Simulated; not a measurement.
# H_O in HfO2 (P2_1/c), charge +2, part 2 of 2

How does the lattice of HfO2 (P2_1/c) respond to H_O at charge +2, and which states lie at the filling edge? The model is a cell of 96 host atoms with 1 O taken out and 1 H put in.

Plane-wave PAW DFT, r2SCAN; relaxation and single points of a defect supercell at fixed charge in a uniform background.

So far: Set-up; Relaxation, r2SCAN.

## 3. Single point

Level of this step: plane-wave PAW DFT, r2SCAN; single point of a charged defect supercell on the structure relaxed with r2SCAN; PAW set soft_1.

The relaxed structure is kept and the sampling changed to a 2×2×2 shifted mesh. This run also reports how far each state near the gap is spread, and the spin density at the nuclei.

The sampling is now a 2×2×2 shifted mesh.

Input file qp2_M1.point/input.yaml:

```yaml
crystal:
  checkpoint: "../qp2_M1.relax.run"
  host: checkpoint
total_charge: 2
basis:
  ecutwfc: 500
  xc_grid: 2
hamiltonian:
  xc: r2scan
  pseudopotentials: { kind: paw, paw: { folder: soft_1 } }
kpoints:
  mp_grid: { grid: [2, 2, 2], shift: [0.5, 0.5, 0.5] }
magnetization:
  spin_polarized: true
  initial_magnetization: 1
  spin_locking: { lock_magnetization: hard }
scf:
  occupations: { method: fermi_dirac, width: 0.01 }
  max_iter: 100
output:
  forces: true
  eigenvalues: true
  charged_corrections:
    epsilon: [[5.04, 0.0, 0.14], [0.0, 5.07, 0.0], [0.14, 0.0, 4.75]]
    static_epsilon: [[20.65, 0.0, 1.35], [0.0, 18.84, 0.0], [1.35, 0.0, 15.26]]
    defect_position: [0.534971, 0.583262, 0.422132]
  eigenstates: { localisation: true }
  populations: true
  efg: {}
checkpoint:
  read: "../qp2_M1.relax.run"
  write: "../qp2_M1.point.run"
  compress: false
  write_wavefunctions: false
  write_every: 100000
```

Started as:

```sh
> dft run input.yaml --threads 5 --pin off --max-ram 37683MiB --backend cuda --events-out ev --progress --plain --runs-dir out
```

Numbers of over 12 decimals in the logs are rounded to 6 here.

Log:

```text
[...]
crystal.checkpoint: the structure is that of <dir>, a `relax` run, at its step 9: its result, under r2scan at a charge of 2 e; 96 atoms read, 0 with a starting moment; crystal.structure_sha256 for this input is
Hf: output.efg is read without spin–orbit coupling, which moves field gradients at and beside such atoms by some per cent and up to a factor of two; PAW files take it under magnetization.noncollinear and magnetization.spin_orbit
[...]
concurrent solve slots: 4 of 5 are kept, ahead of what memory takes: no pass of the eigensolver takes more rounds on 4
[...]
GPU FFT provider: cuFFT
GPU libraries: cuBLAS 13.8.2, cuFFT 12.4.0, cuSOLVER 12.3.4
Crystal: 96 atoms, lattice volume = 1107.655 Å³
Basis set: ecut = 500 eV, 28081 PW (Γ), exchange–correlation on 150×160×160 points (8 copies of the dense FFT grid, shifted against one another)
Bands: 726, of which v1, the nominal top of the filled ones, is band 605 counted from 1 (604 counted from 0)
Symmetry: 1 space group operations
[...]
k-points: 4 of 8 (time reversal used)
[...]
Stability of the state it starts from, as read at its close in the collinear treatment: not read, because the mixer in use, unlike msr1, does not test its closes by its own steps (another_mixer); its run was given moments
Starting moments: Σ|m| = 1 μB on 96 of 96 sites; this step starts from the density that it was given
[...]
GPU buffer pool allocated for 480000 grid points (all kernels)
[...]
SCF iter   9: F=-539542.231227 eV  HF=-539542.231227 eV  |F-HF|=2.33e-9  |Δ(HF+E_count)|=   3.57e-8  Δρ=5.16e-7 (↑4.90e-7 ↓5.16e-7)  dr2=7.56e-9  dr2_τ=1.48e-10  dr2_m=2.25e-10  M=1.000 μB ∫|m|=1.288 μB  ethr=4.94e-12  ⟨swp⟩=3.0  Hψ=15494  notcnv=0
SCF 1 converged in 9 iterations: F = -539542.231227 eV  dr2 = 7.56e-9
[...]
some or all of what a close reads of its open shells is tried by no SCF: some or all of their fillings by name were not asked, since the model of its bands would take too long in so large a cell. [...]
this state was not tested for a lower state beside it, because the mixer in use, unlike msr1, does not test its closes by its own steps (another_mixer; see scf.mixing.algorithm and scf.lower_state_search)
SCF converged after 9 iterations
Magnetization: 1.0000 μB (605.0000 up, 604.0000 down)
Absolute magnetization: 1.2945 μB (∫|ρ↑−ρ↓|, with the PAW one-centre terms)
[...]
Per-site moments (μB) at R_I (Å): [(-0.00209283, 0.839827), (-7.420055597988834e-5, 0.835190), (-7.459956684363069e-5, 0.839113), [... 93 left out ...]
Free energy (F): -539542.231227 eV
[...]
Internal energy: -539542.231053 eV  (E = F + TS)
E sigma→0 (E₀):  -539542.231140 eV
Entropy (-TS):   -0.000174 eV (-0.002 meV/atom)
Fermi energy:    12.449424 (↑ 14.807497, ↓ 12.446578) eV
[...]
--- Forces (eV/Å), atoms counted from 1 ---
  atom   1  Hf     0.00598747    -0.01311058     0.00183209
  atom   2  Hf    -0.00689698    -0.00193154    -0.02020435
  [... 8 atoms left out ...]
  atom  11  O      0.00166636     0.00485725     0.00642389
  [... 10 atoms left out ...]
  atom  22  O     -0.00595254    -0.00064955    -0.00014260
  [... 12 atoms left out ...]
  atom  35  O     -0.00840211     0.00492357     0.00488707
  [... 37 atoms left out ...]
  atom  73  Hf     0.01008352     0.01473297    -0.02122242
  [... 7 atoms left out ...]
  atom  81  O      0.00070991    -0.00333936     0.00007388
  [... 2 atoms left out ...]
  atom  84  H     -0.00281743    -0.00664548    -0.00555517
  [... 3 atoms left out ...]
  atom  88  Hf     0.00175531    -0.00228081     0.01305071
  [... 2 atoms left out ...]
  atom  91  O      0.00951406     0.00168285     0.00688373
  [... 1 atom left out ...]
  atom  93  O      0.00752723    -0.00264033     0.00208951
  [... 3 atoms left out ...]
  max |Σ_I F_I| component: 1.86e-3 eV/Å
--- PAW observables at the nuclei: V_zz in 10²¹ V/m², potentials from the cell's mean, atoms counted from 1 ---
  [... 2 lines on atoms farther from the defect left out ...]
  atom   2  Hf V_zz =   +24.069575   η = 0.5817   by run symmetry: allowed
            electrostatic potential = -14184.871743 V   contact ρ = 8672073.267194 e/Å³   contact ρ_s (e/Å³): all electrons -0.018743, valence -0.018447
  [... 16 lines on atoms farther from the defect left out ...]
  atom  11  O  V_zz =    +1.329969   η = 0.4460   by run symmetry: allowed
[...]
atom  22  O  V_zz =    -2.013453   η = 0.8666   by run symmetry: allowed
[...]
atom  35  O  V_zz =    -1.091418   η = 0.8882   by run symmetry: allowed
[...]
atom  73  Hf V_zz =   +30.060847   η = 0.4472   by run symmetry: allowed
[...]
atom  81  O  V_zz =    -1.086225   η = 0.6661   by run symmetry: allowed
[...]
atom  84  H  V_zz =    -0.559785   η = 0.9447   by run symmetry: allowed
[...]
atom  88  Hf V_zz =   +24.552246   η = 0.6470   by run symmetry: allowed
[...]
atom  91  O  V_zz =    -1.001570   η = 0.8116   by run symmetry: allowed
[...]
atom  93  O  V_zz =    -1.638016   η = 0.7203   by run symmetry: allowed
[...]
F Makov-Payne    = n/a  (the rows are of the electrons' constant alone; dft place-levels tells what screens the charge)
[...]
--- Band table (eV; the first three rows and the last of 8) ---
[...]
[... further k-points left out ...]
--- Löwdin populations: 96 sites ---
  site symbol       q [e]    m [muB]
     0     Hf     24.4767    -0.0096
     1     Hf     24.5270    -0.0005
  [... 8 atoms left out ...]
    10      O      6.6717     0.0008
  [... 10 atoms left out ...]
    21      O      6.6686     0.0009
  [... 12 atoms left out ...]
    34      O      6.6759     0.0006
  [... 37 atoms left out ...]
    72     Hf     24.5008    -0.0005
  [... 7 atoms left out ...]
    80      O      6.6747     0.0006
  [... 2 atoms left out ...]
    83      H      1.3113     0.0001
  [... 3 atoms left out ...]
    87     Hf     24.5260    -0.0005
  [... 2 atoms left out ...]
    90      O      6.7140     0.0014
  [... 1 atom left out ...]
    92      O      6.6769     0.0007
  [... 3 atoms left out ...]
  spilling = 0.002633 (of n_electrons = 1209.000000)
```

Run time: 51 s. Hardware: 1 × NVIDIA H100 80GB HBM3 with 5 threads of AMD EPYC 7R13 (Zen 3), shared host; peak memory 5.2 GiB; 3.1 min of CPU time.

The column dr2 measures how far the density is from self-consistency, as an energy; F and HF (Harris–Foulkes) agree once it is small.

Under r2SCAN at a 2×2×2 shifted mesh the largest force component on this structure is 0.02 eV/Å.

States next to the filling edge at the first k-point, on the run's own zero (eigenstates.tsv). The participation number counts the atoms that a state is spread over, of 96; bands count from 0.

```
spin  band  energy (eV)  occupation  participation  largest share on  share
down   598       12.072        1.00           37.7               O57   0.07
down   599       12.101        1.00           48.6               O57   0.04
down   600       12.140        1.00           44.7               H84   0.04
down   601       12.159        1.00           49.5               O93   0.06
down   602       12.237        1.00           31.4               O94   0.05
down   603       12.377        1.00           18.7               O47   0.09
down   604       12.514        0.00           19.3               O94   0.06
down   605       17.276        0.00           38.3              Hf73   0.09
down   606       17.363        0.00           59.8              Hf73   0.05
down   607       17.414        0.00           48.3              Hf73   0.07
down   608       17.511        0.00           53.7               Hf2   0.06
  up   599       12.024        1.00           38.6               O10   0.07
  up   600       12.101        1.00           36.1               H84   0.09
  up   601       12.120        1.00           40.4               O57   0.06
  up   602       12.144        1.00           32.6               O93   0.07
  up   603       12.260        1.00           21.3               O82   0.06
  up   604       12.374        1.00           18.7               O47   0.09
  up   605       17.276        0.00           37.9              Hf73   0.09
  up   606       17.364        0.00           59.8              Hf73   0.05
  up   607       17.413        0.00           48.5              Hf73   0.07
  up   608       17.510        0.00           53.8               Hf2   0.06
  up   609       17.641        0.00           54.5              Hf73   0.05
```

Under r2SCAN at the first k-point of a 2×2×2 shifted mesh, the highest filled state is spin down, spread over 19 of 96 atoms, and the lowest empty one, 0.14 eV above it, is spin down, spread over 19 of 96 atoms.

Löwdin populations of the atoms near the centre, and their excess over far atoms of the same element, which can also hold differences between inequivalent host sites (the log counts sites from 0):

```
atom  distance from the centre (Å)  electrons  excess
 H84                          0.06      1.311       -
Hf73                          2.12     24.501   0.030
 Hf2                          2.13     24.527   0.056
Hf88                          2.20     24.526   0.055
 O91                          2.40      6.714   0.032
 O22                          2.51      6.669  -0.014
 O81                          2.67      6.675  -0.007
 O93                          2.74      6.677  -0.005
```

The largest moments in the atoms' spheres: O95 0.07, O94 0.07, O24 0.07, O82 0.07, O71 0.06, O48 0.06 μB.

Isotropic hyperfine couplings from the contact spin densities (Fermi contact term with core polarisation, no dipolar part), the largest:

```
atom  isotope  distance from the centre (Å)  contact spin density (e/Å³)  A (MHz)
 O95      17O                          6.19                       0.0803     -7.2
 O94      17O                          5.63                       0.0795     -7.1
 O24      17O                          8.48                       0.0786     -7.1
 O82      17O                          7.08                       0.0766     -6.9
 O71      17O                          6.19                       0.0751     -6.7
 O48      17O                          6.73                       0.0730     -6.6
 O83      17O                          5.36                       0.0721     -6.5
 O45      17O                          5.40                       0.0718     -6.5
  O9      17O                          6.91                       0.0710     -6.4
 O21      17O                          6.89                       0.0691     -6.2
```

From the caveats of place-levels on the r2SCAN run of this state at a 2×2×2 shifted mesh, each cut to its opening words:

- charge +2 (1 μB): it parts from the run at its places by a charge that spreads by about 4 Å along one vector (1.8 Å or more is wide), by its potential at epsilon [[5.04, 0, [...]
- charge +2 (1 μB): a band-filling correction moves a carrier to the host's band edge, which changes its energy by -0.133 eV
- charge +2 (1 μB): its alignment with the host at atomic sites is doubtful: the mean over the far sites moves by +0.0603 eV from their farther parts to their nearer, more than [...]
- charge +2 (1 μB): its displacements don't fall off away from the defect: farther atoms stand 0.02 Å off the host's places
- charge +2 (1 μB): flagged: stability check not made

## 4. What came out

```yaml
charge: +2
total_moment: 1.00 μB, locked in the input
energy_gained_in_the_first_finished_relaxation_of_this_state_as_set_up: 2.73 eV, from the randomly displaced start
largest_displacement_from_the_ideal_sites: 0.13 Å
neighbours_of_h84: Hf 2.10, Hf 2.16, Hf 2.19, O 2.44, O 2.47, O 2.70, O 2.71, O 2.75, O 2.76 Å
move_of_h84_off_its_site: 0.06 Å
highest_filled_state_at_the_first_k_point: spin down, spread over 19 of 96 atoms
lowest_empty_state_at_the_first_k_point: 0.14 eV above it, spin down, spread over 19 of 96 atoms
largest_moment_in_an_atom_s_sphere: 0.07 μB on O95; 5 others come within a tenth of that
```

In words: At charge +2 the cell relaxes by 2.73 eV from its start (a figure that depends in part on that start) in its first finished relaxation; after the last one (r2SCAN) atoms stand up to 0.13 Å from the ideal sites; at the first k-point the highest filled state is spread over 19 of 96 atoms and the lowest empty one lies 0.14 eV above it. place-levels (r2SCAN) holds charge +2 at 1 μB, and puts (+2/+1) at -0.04 eV (with band filling) above the valence top, with a gap of 4.60 eV. The energy fell by 2.732 eV from the randomly displaced start; against the sites as typed, O91 ends farthest off, by 0.13 Å. Against a neutral run at the same places, place-levels reads the difference in charge as wide (4.00 Å where it is widest against the cell, wide from 1.79 Å); the carrier so read can be that of either run. Under r2SCAN at a 2×2×2 shifted mesh, the place-levels run that reads this state adds a band-filling term of -0.13 eV, which it does where it finds carriers beyond a band edge of the host. Under r2SCAN the spin or a carrier reads as spread out; as far as it is, those hyperfine couplings shrink as the cell grows and aren't those of a centre alone. Limits: r2SCAN makes the gap too small and tends to spread out bound carriers; spin–orbit coupling, which can matter with heavy atoms, is left out.

[Logs are printed without paths, hosts, clocks, repeated set-up lines and the standing remarks that a program may print on its own settings, such as how far it seeks lower states.]

[Hosts, paths, dates, database ids (printed as entryN), source tags and the programs' standing remarks are cut or masked in the printed files.]

[A defect's name tells the site on which it was built; relaxed atoms can leave that site.]

[For some hosts the program warned that the k-mesh of the response run may be too coarse for force constants and the static dielectric constant; such warnings are not shown here.]
